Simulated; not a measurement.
# The vacancy V_Sr in SrO (Fm-3m) at charge 0, part 2 of 2

Aim: the structure, spin and electronic states of V_Sr in SrO (Fm-3m) with charge 0. The model is a cell of 64 host atoms with 1 Sr taken out.

Plane-wave PAW DFT, r2SCAN; relaxation and single points of a defect supercell.

So far: Set-up; Relaxing the atoms, r2SCAN.

### Step 3. Single point on the relaxed structure

Level of this step: plane-wave PAW DFT, r2SCAN; single point of a neutral defect supercell on the structure relaxed with r2SCAN; PAW set soft_1.

Defect states can disperse in a cell of this size, so the energy is taken again at a 2×2×2 shifted mesh, on the relaxed structure. This run also reports how far each state near the gap is spread, and the spin density at the nuclei.

The sampling is now a 2×2×2 shifted mesh.

Input file q0_M2.point/input.yaml:

```yaml
crystal:
  checkpoint: "../q0_M2.relax.run"
  host: checkpoint
basis:
  ecutwfc: 500
  xc_grid: 2
hamiltonian:
  xc: r2scan
  pseudopotentials: { kind: paw, paw: { folder: soft_1 } }
kpoints:
  mp_grid: { grid: [2, 2, 2], shift: [0.5, 0.5, 0.5] }
magnetization:
  spin_polarized: true
  initial_magnetization: 2
  spin_locking: { lock_magnetization: hard }
scf:
  occupations: { method: fermi_dirac, width: 0.01 }
  max_iter: 100
output:
  forces: true
  eigenvalues: true
  charged_corrections:
    epsilon: 3.86
    static_epsilon: 21.43
    defect_position: [0.25, 0.5, 0.5]
  eigenstates: { localisation: true }
  populations: true
  efg: {}
  band_densities: [{ bands: [v1, v1] }, { bands: [c1, c1] }]
  write_density: true
  write_potential: true
  volumetric_format: npy
checkpoint:
  read: "../q0_M2.relax.run"
  write: "../q0_M2.point.run"
  compress: false
  write_wavefunctions: false
  write_every: 100000
```

Launch:

```sh
$ dft run input.yaml --threads 4 --pin off --max-ram 15073MiB --backend cpu --events-out ev --progress --plain --runs-dir out
```

Numbers of over 12 decimals in the logs are rounded to 6 here.

The log of the run:

```text
[...]
Warning: at least one further symmetry operation maps every atom of the structure, as the run holds it, onto an atom to within 3.03e-5 (fractional), and is not used: no operation is sought that the atoms, as the run holds them, miss by more than 2.00e-5, [...]
[...]
crystal.checkpoint: the structure is that of <dir>, a `relax` run, at its step 8: its result, under r2scan at a charge of 0 e; 63 atoms read, 0 with a starting moment; crystal.structure_sha256 for this input is
Sr: output.efg is read without spin–orbit coupling, which moves field gradients at and beside such atoms by some per cent and up to a factor of two; PAW files take it under magnetization.noncollinear and magnetization.spin_orbit
[...]
Crystal: 63 atoms, lattice volume = 1099.279 Å³
Basis set: ecut = 500 eV, 28017 PW (Γ), exchange–correlation on 160×160×160 points (8 copies of the dense FFT grid, shifted against one another)
Bands: 315, of which v1, the nominal top of the filled ones, is band 251 counted from 1 (250 counted from 0)
Symmetry: 1 space group operations
[...]
k-points: 4 of 8 (time reversal used)
[...]
Stability of the state it starts from, as read at its close in the collinear treatment: not read, because the mixer in use, unlike msr1, does not test its closes by its own steps (another_mixer); its run was given moments
Starting moments: Σ|m| = 2 μB on 63 of 63 sites; this step starts from the density that it was given
[...]
SCF iter   9: F=-128503.034353 eV  HF=-128503.034353 eV  |F-HF|=4.23e-9  |Δ(HF+E_count)|=   7.92e-9  Δρ=1.27e-6 (↑8.06e-7 ↓1.27e-6)  dr2=3.61e-8  dr2_τ=5.37e-10  dr2_m=2.02e-9  M=2.000 μB ∫|m|=2.382 μB  ethr=9.07e-12  ⟨swp⟩=8.0  Hψ=14411  notcnv=0
SCF 1 converged in 9 iterations: F = -128503.034353 eV  dr2 = 3.61e-8
[...]
this state was not tested for a lower state beside it, because the mixer in use, unlike msr1, does not test its closes by its own steps (another_mixer; see scf.mixing.algorithm and scf.lower_state_search)
SCF converged after 9 iterations
Magnetization: 2.0000 μB (252.0000 up, 250.0000 down)
Absolute magnetization: 2.3767 μB (∫|ρ↑−ρ↓|, with the PAW one-centre terms)
[...]
Per-site moments (μB) at R_I (Å): [(-0.000112043, 1.062761), (-0.000112015, 1.062747), (-0.000218957, 1.059968), [... 60 left out ...]
Free energy (F): -128503.034353 eV
[...]
Internal energy: -128503.034353 eV  (E = F + TS)
E sigma→0 (E₀):  -128503.034353 eV
Entropy (-TS):   -0.000000 eV (-0.000 meV/atom)
Fermi energy:    7.168634 (↑ 9.290158, ↓ 7.166659) eV
[...]
--- Forces (eV/Å), atoms counted from 1 ---
  atom   1  Sr     0.00075348    -0.00169314    -0.00073790
  atom   2  Sr     0.00043287    -0.00087768    -0.00185175
  [... 9 atoms left out ...]
  atom  12  Sr     0.00063208     0.00146576    -0.00194216
  [... 3 atoms left out ...]
  atom  16  O      0.03095952    -0.00204427     0.02974525
  [... 3 atoms left out ...]
  atom  20  Sr     0.00148451    -0.00260841     0.00135298
  [... 2 atoms left out ...]
  atom  23  O      0.03070718     0.02953193    -0.00088336
  [... 1 atom left out ...]
  atom  25  Sr     0.00292148    -0.00141158    -0.00239439
  atom  26  Sr     0.00295846    -0.00222594    -0.00040017
  [... 1 atom left out ...]
  atom  28  O     -0.00053631     0.03034884     0.02964308
  [... 1 atom left out ...]
  atom  30  O     -0.02936773    -0.03042825     0.00047575
  atom  31  O     -0.02935918     0.00144409    -0.03040961
  [... 28 atoms left out ...]
  atom  60  O      0.00188700    -0.03082795    -0.03022430
  [... 3 atoms left out ...]
  max |Σ_I F_I| component: 4.74e-2 eV/Å
--- PAW observables at the nuclei: V_zz in 10²¹ V/m², potentials from the cell's mean, atoms counted from 1 ---
  [... 22 lines on atoms farther from the defect left out ...]
  atom  12  Sr V_zz =    +2.041950   η = 0.1016   by run symmetry: allowed
            electrostatic potential = -5510.751937 V   contact ρ = 414135.523427 e/Å³   contact ρ_s (e/Å³): all electrons -0.139324, valence -0.131994
  [... 6 lines on atoms farther from the defect left out ...]
  atom  16  O  V_zz =    +8.228209   η = 0.0015   by run symmetry: allowed
[...]
atom  20  Sr V_zz =    +2.040515   η = 0.0998   by run symmetry: allowed
[...]
atom  23  O  V_zz =    +8.233584   η = 0.0015   by run symmetry: allowed
[...]
atom  25  Sr V_zz =    +2.043349   η = 0.1003   by run symmetry: allowed
[...]
atom  26  Sr V_zz =    +2.041705   η = 0.0995   by run symmetry: allowed
[...]
atom  28  O  V_zz =    +8.233695   η = 0.0015   by run symmetry: allowed
[...]
atom  30  O  V_zz =    +8.239486   η = 0.0014   by run symmetry: allowed
[...]
atom  31  O  V_zz =    +8.231950   η = 0.0014   by run symmetry: allowed
[...]
atom  60  O  V_zz =    +8.232916   η = 0.0014   by run symmetry: allowed
[...]
--- Band table (eV; the first three rows and the last of 8) ---
[...]
[... further k-points left out ...]
--- Löwdin populations: 63 sites ---
  site symbol       q [e]    m [muB]
     0     Sr      8.3329    -0.0002
     1     Sr      8.3329    -0.0002
  [... 9 atoms left out ...]
    11     Sr      8.3209    -0.0038
  [... 3 atoms left out ...]
    15      O      7.2049     0.3387
  [... 3 atoms left out ...]
    19     Sr      8.3209    -0.0038
  [... 2 atoms left out ...]
    22      O      7.2048     0.3390
  [... 1 atom left out ...]
    24     Sr      8.3209    -0.0038
    25     Sr      8.3209    -0.0038
  [... 1 atom left out ...]
    27      O      7.2048     0.3390
  [... 1 atom left out ...]
    29      O      7.2046     0.3392
    30      O      7.2048     0.3389
  [... 28 atoms left out ...]
    59      O      7.2048     0.3389
  [... 3 atoms left out ...]
  spilling = 0.017777 (of n_electrons = 502.000000)
--- Band densities, each state counted as filled ---
  window                                       electrons  max residual (eV)  cut levels
  bands: [v1, v1]                    1.000000 + 1.000000             2.6e-4           2
  bands: [c1, c1]                    1.000000 + 1.000000             2.1e-4           2
```

It took 6.9 min on 4 threads of Arm Neoverse V2, shared host; peak memory 8.4 GiB.

Reading the cycles: dr2 is the Hartree energy of the density residual (eV), the measure of convergence; HF is the Harris–Foulkes estimate of the energy, which meets the free energy F at convergence.

Under r2SCAN at a 2×2×2 shifted mesh the largest force component on this structure is 0.03 eV/Å.

From eigenstates.tsv, first k-point; energies on the run's zero. The participation number counts the atoms that a state is spread over, of 63; bands count from 0.

```
spin  band  energy (eV)  occupation  participation  largest share on  share
down   244        6.928        1.00           25.6               O61   0.06
down   245        6.928        1.00           25.6                O6   0.06
down   246        6.963        1.00           21.2               O36   0.05
down   247        6.984        1.00           11.2               O16   0.12
down   248        7.004        1.00           17.8               O38   0.11
down   249        7.004        1.00           17.7               O39   0.10
down   250        7.330        0.00            5.3               O16   0.27
down   251        7.330        0.00            5.3               O23   0.27
down   252       11.584        0.00           56.6              Sr34   0.03
down   253       11.593        0.00           56.0              Sr34   0.03
down   254       11.593        0.00           56.0              Sr34   0.03
  up   246        6.876        1.00           27.3                O8   0.05
  up   247        6.921        1.00           24.5               O61   0.07
  up   248        6.921        1.00           24.6                O6   0.07
  up   249        6.955        1.00           21.1               O36   0.06
  up   250        6.998        1.00           16.3               O38   0.12
  up   251        6.998        1.00           16.3               O39   0.11
  up   252       11.579        0.00           56.7              Sr34   0.03
  up   253       11.591        0.00           56.0              Sr34   0.03
  up   254       11.591        0.00           56.0              Sr34   0.03
  up   255       12.130        0.00           56.1               Sr1   0.02
  up   256       12.148        0.00           54.9              Sr25   0.03
```

Under r2SCAN at the first k-point of a 2×2×2 shifted mesh, the highest filled state is spin down, spread over 18 of 63 atoms, and the lowest empty one, 0.33 eV above it, is spin down, spread over 5 of 63 atoms.

Valence electrons by atom (Löwdin), nearest atoms first, with the excess over far atoms of the same element, which can also hold differences between inequivalent host sites (the log counts sites from 0):

```
atom  distance from the centre (Å)  electrons  excess
 O28                          2.78      7.205  -0.168
 O31                          2.78      7.205  -0.168
 O30                          2.78      7.205  -0.168
 O23                          2.78      7.205  -0.168
 O16                          2.78      7.205  -0.168
 O60                          2.79      7.205  -0.168
Sr26                          3.62      8.321  -0.012
Sr25                          3.62      8.321  -0.012
```

The largest moments in the atoms' spheres: O30 0.31, O23 0.31, O28 0.31, O60 0.31, O31 0.31, O16 0.31 μB.

Contact couplings A = (2/3) μ0 ge μB gN μN ρs / (2S h), for each element's most abundant magnetic isotope:

```
atom  isotope  distance from the centre (Å)  contact spin density (e/Å³)  A (MHz)
 O30      17O                          2.78                        0.296    -13.3
 O60      17O                          2.79                        0.296    -13.3
 O23      17O                          2.78                        0.296    -13.3
 O31      17O                          2.78                        0.296    -13.3
 O28      17O                          2.78                        0.296    -13.3
 O16      17O                          2.78                        0.296    -13.3
Sr19     87Sr                          5.16                       -0.194      2.8
Sr58     87Sr                          5.16                       -0.194      2.8
Sr11     87Sr                          5.16                       -0.194      2.8
Sr56     87Sr                          3.63                       -0.141      2.0
```

Spin density in the ac plane at fractional y = 0.500, through the centre, with atoms of Sr and O within 0.45 Å of it.

Values in e/Å³, 13 rows by 16 columns, each cell a mean:
```
0.01 0.00 0.00 0.01 0.01 0.00 0.00 0.00 0.01 0.00 0.00 0.00 0.00 0.00 0.00 0.00
0.00 0.00 0.00 0.02 0.02 0.00 0.00 0.00 0.00 0.00 0.00 0.00 0.00 0.00 0.00 0.00
0.00 0.00 0.00 0.15 0.34 0.01 0.00 0.00 0.00 0.00 0.00 0.00 0.01 0.00 0.00 0.00
0.00 0.00 0.00 0.14 0.29 0.01 0.00 0.00 0.00 0.00 0.00 0.01 0.01 0.00 0.00 0.00
0.00 0.00 0.00 0.01 0.01 0.00 0.00 0.00 0.00 0.00 0.00 0.00 0.00 0.00 0.00 0.00
0.04 0.01 0.00 0.00 0.00 0.00 0.00 0.04 0.03 0.04 0.00 0.00 0.00 0.00 0.02 0.03
0.36 0.04 0.00 0.00 0.00 0.00 0.01 0.23 0.41 0.21 0.00 0.02 0.01 0.00 0.08 0.40
0.01 0.01 0.00 0.00 0.00 0.00 0.00 0.01 0.00 0.01 0.00 0.00 0.00 0.00 0.01 0.01
0.00 0.00 0.00 0.02 0.03 0.00 0.00 0.00 0.00 0.00 0.00 0.00 0.00 0.00 0.00 0.00
0.00 0.00 0.00 0.16 0.32 0.01 0.00 0.00 0.00 0.00 0.00 0.01 0.01 0.00 0.00 0.00
0.00 0.00 0.00 0.15 0.28 0.01 0.00 0.00 0.00 0.00 0.00 0.00 0.00 0.00 0.00 0.00
0.00 0.00 0.00 0.00 0.01 0.00 0.00 0.00 0.00 0.00 0.00 0.00 0.00 0.00 0.00 0.00
0.01 0.00 0.00 0.01 0.01 0.00 0.00 0.01 0.01 0.00 0.00 0.00 0.00 0.00 0.00 0.01
```
Columns run along a (10.3 Å), rows up along c (10.3 Å). Atoms in or near the plane, at fractional coordinates: Sr at (0.00, 0.25), Sr at (0.25, 0.00), O at (0.00, 0.00), O at (0.25, 0.23), Sr at (0.00, 0.75), O at (0.98, 0.50), O at (0.25, 0.77), Sr at (0.50, 0.25), Sr at (0.75, 0.00), O at (0.50, 0.00), O at (0.75, 0.25), Sr at (0.50, 0.75), Sr at (0.75, 0.50), O at (0.52, 0.50) and more.

Electrostatic potential energy in the ac plane at fractional y = 0.500, through the centre, with atoms of Sr and O within 0.45 Å of it. With pseudopotentials it is smooth inside the atoms' cores, unlike the true potential.

Ten even steps from '_' (-133 eV) to '@' (13 eV), each cell a mean:
```
##%%@@@@@@##::__::##@@@@@@%%####%%@@@@%%==..__==%%@@@@@@##
@@@@@@@@@@%%##**##%%@@@@@@@@@@@@@@@@@@@@%%##**%%@@@@@@@@@@
@@@@@@@@@@@@@@@@@@@@@@@@@@@@@@@@@@@@@@@@@@@@@@@@@@@@@@@@@@
%%@@@@@@@@@@@@@@@@@@@@@@@@@@%%%%@@@@@@@@@@@@@@@@@@@@@@@@%%
--**%%@@@@@@######@@@@@@%%**--==##@@@@@@@@%%%%@@@@@@@@%%++
__..##@@@@@@##**##%%@@@@##::____++%%@@@@%%****##@@@@%%++__
__::##@@@@@@%%##%%@@@@@@##--__..**%%@@@@%%####%%@@@@@@**..
**##%%@@@@@@@@@@@@@@@@@@@@##**##%%@@@@@@@@@@@@@@@@@@@@%%##
@@@@@@@@@@@@@@@@@@@@@@@@@@@@@@@@@@@@@@@@@@@@@@@@@@@@@@@@@@
@@@@@@@@@@@@@@@@@@@@@@@@@@@@@@@@@@@@@@@@@@%%%%@@@@@@@@@@@@
%%@@@@@@@@@@@@@@@@@@@@@@@@@@%%%%%%@@@@@@##==--**@@@@@@%%%%
**%%@@@@@@@@@@@@@@@@@@@@@@%%##**##@@@@%%--____--%%@@@@##**
##@@@@@@@@@@@@@@@@@@@@@@@@@@######@@@@%%==..__==%%@@@@####
@@@@@@@@@@@@@@@@@@@@@@@@@@@@@@@@@@@@@@@@%%##**%%@@@@@@@@@@
@@@@@@@@@@@@@@@@@@@@@@@@@@@@@@@@@@@@@@@@@@@@@@@@@@@@@@@@@@
%%%%@@@@@@@@@@@@@@@@@@@@@@%%%%%%@@@@@@@@@@@@@@@@@@@@@@@@%%
--++%%@@@@@@@@@@@@@@@@@@%%**--==##@@@@@@@@%%%%@@@@@@@@##==
__..##@@@@@@######@@@@@@##..____++%%@@@@%%****%%@@@@%%++__
__--##@@@@@@##**##@@@@@@%%--__..**%%@@@@%%####%%@@@@@@**..
**%%@@@@@@@@%%##%%@@@@@@@@%%**##%%@@@@@@@@@@@@@@@@@@@@%%##
@@@@@@@@@@@@@@@@@@@@@@@@@@@@@@@@@@@@@@@@@@@@@@@@@@@@@@@@@@
@@@@@@@@@@@@%%%%%%@@@@@@@@@@@@@@@@@@@@@@@@%%%%@@@@@@@@@@@@
%%@@@@@@@@%%++--++%%@@@@@@@@%%%%@@@@@@@@##==--**@@@@@@@@%%
**##@@@@@@**..____**@@@@@@##****%%@@@@%%--____--%%@@@@%%##
```
Columns run along a (10.3 Å; values clipped at the 3rd and 97th percentile), rows up along c (10.3 Å). Atoms in or near the plane, at fractional coordinates: Sr at (0.00, 0.25), Sr at (0.25, 0.00), O at (0.00, 0.00), O at (0.25, 0.23), Sr at (0.00, 0.75), O at (0.98, 0.50), O at (0.25, 0.77), Sr at (0.50, 0.25), Sr at (0.75, 0.00), O at (0.50, 0.00), O at (0.75, 0.25), Sr at (0.50, 0.75), Sr at (0.75, 0.50), O at (0.52, 0.50) and more.

Valence density in the ac plane at fractional y = 0.500, through the centre, with atoms of Sr and O within 0.45 Å of it. It is the smooth field of the valence electrons, not physical close to the nuclei.

Values in e/Å³, 13 rows by 16 columns, each cell a mean:
```
2.7 0.4 0.4 1.8 2.0 0.7 0.2 1.8 2.7 0.5 0.4 1.8 2.0 0.7 0.3 1.9
0.3 0.1 0.1 0.4 0.5 0.2 0.1 0.2 0.3 0.1 0.1 0.3 0.3 0.1 0.1 0.2
2.0 0.7 0.3 2.7 4.2 0.6 0.4 1.7 2.0 0.7 0.2 1.9 2.8 0.5 0.3 1.7
2.2 1.0 0.2 1.7 2.6 0.5 0.5 2.1 2.2 0.9 0.3 2.7 4.1 0.6 0.5 2.1
0.6 0.2 0.0 0.1 0.1 0.1 0.1 0.4 0.6 0.2 0.1 0.3 0.3 0.1 0.1 0.4
1.0 0.1 0.0 0.0 0.0 0.0 0.1 0.6 1.7 0.6 0.3 1.3 1.6 0.5 0.3 1.4
3.3 0.3 0.0 0.0 0.0 0.0 0.1 1.6 5.9 1.5 0.6 2.3 2.2 1.1 0.7 5.1
0.5 0.1 0.0 0.0 0.0 0.0 0.0 0.3 0.7 0.3 0.2 0.8 1.0 0.3 0.2 0.7
1.0 0.3 0.1 0.2 0.2 0.1 0.2 0.8 1.0 0.3 0.1 0.5 0.6 0.2 0.2 0.8
2.2 1.1 0.3 2.8 4.0 0.6 0.6 2.3 2.3 1.0 0.4 3.4 5.1 0.7 0.5 2.3
1.6 0.5 0.2 1.9 2.7 0.4 0.3 1.3 1.5 0.4 0.2 1.1 1.5 0.3 0.2 1.2
0.3 0.1 0.1 0.5 0.6 0.2 0.1 0.3 0.4 0.1 0.1 0.4 0.5 0.2 0.1 0.3
4.1 0.6 0.5 2.1 2.2 0.9 0.3 2.7 4.2 0.7 0.5 2.1 2.2 0.9 0.3 2.8
```
Columns run along a (10.3 Å), rows up along c (10.3 Å). Atoms in or near the plane, at fractional coordinates: Sr at (0.00, 0.25), Sr at (0.25, 0.00), O at (0.00, 0.00), O at (0.25, 0.23), Sr at (0.00, 0.75), O at (0.98, 0.50), O at (0.25, 0.77), Sr at (0.50, 0.25), Sr at (0.75, 0.00), O at (0.50, 0.00), O at (0.75, 0.25), Sr at (0.50, 0.75), Sr at (0.75, 0.50), O at (0.52, 0.50) and more.

From the caveats of place-levels on the r2SCAN run of this state at a 2×2×2 shifted mesh, each cut to its opening words:

- charge 0 (2 μB): flagged: stability check not made

### Step 4. Outcome

```json
{
 "charge": "0",
 "total moment": "2.00 μB, locked in the input",
 "energy gained in the first finished relaxation of this state as set up": "1.46 eV, from the randomly displaced start",
 "largest displacement from the ideal sites": "0.20 Å",
 "atoms nearest to the centre": "O 2.78, O 2.78, O 2.78, O 2.78, O 2.78, O 2.79 Å",
 "highest filled state at the first k-point": "spin down, spread over 18 of 63 atoms",
 "lowest empty state at the first k-point": "0.33 eV above it, spin down, spread over 5 of 63 atoms",
 "largest moment in an atom's sphere": "0.31 μB on O30; 5 others come within a tenth of that",
 "largest contact hyperfine coupling": "-13.3 MHz (17O, O30)"
}
```

At charge 0 the cell relaxes by 1.46 eV from its start (a figure that depends in part on that start) in its first finished relaxation; after the last one (r2SCAN) atoms stand up to 0.20 Å from the ideal sites; at the first k-point the highest filled state is spread over 18 of 63 atoms and the lowest empty one lies 0.33 eV above it. place-levels (r2SCAN) holds charge 0 at 2 μB (lowest) and 0 μB (0.42 eV over the lowest), and puts (+1/0) at 0.00 eV (with band filling) and (0/−1) at 0.23 eV above the valence top, with a gap of 3.80 eV. The energy fell by 1.465 eV from the randomly displaced start; against the sites as typed, O28 ends farthest off, by 0.20 Å, once the mean shift is taken out. Limits: r2SCAN makes the gap too small and tends to spread out bound carriers.

[Logs are printed without paths, hosts, clocks, repeated set-up lines and the standing remarks that a program may print on its own settings, such as how far it seeks lower states.]

[Hosts, paths, dates, database ids (printed as entryN), source tags and the programs' standing remarks are cut or masked in the printed files.]

[A defect's name tells the site on which it was built; relaxed atoms can leave that site.]

[For some hosts the program warned that the k-mesh of the response run may be too coarse for force constants and the static dielectric constant; such warnings are not shown here.]
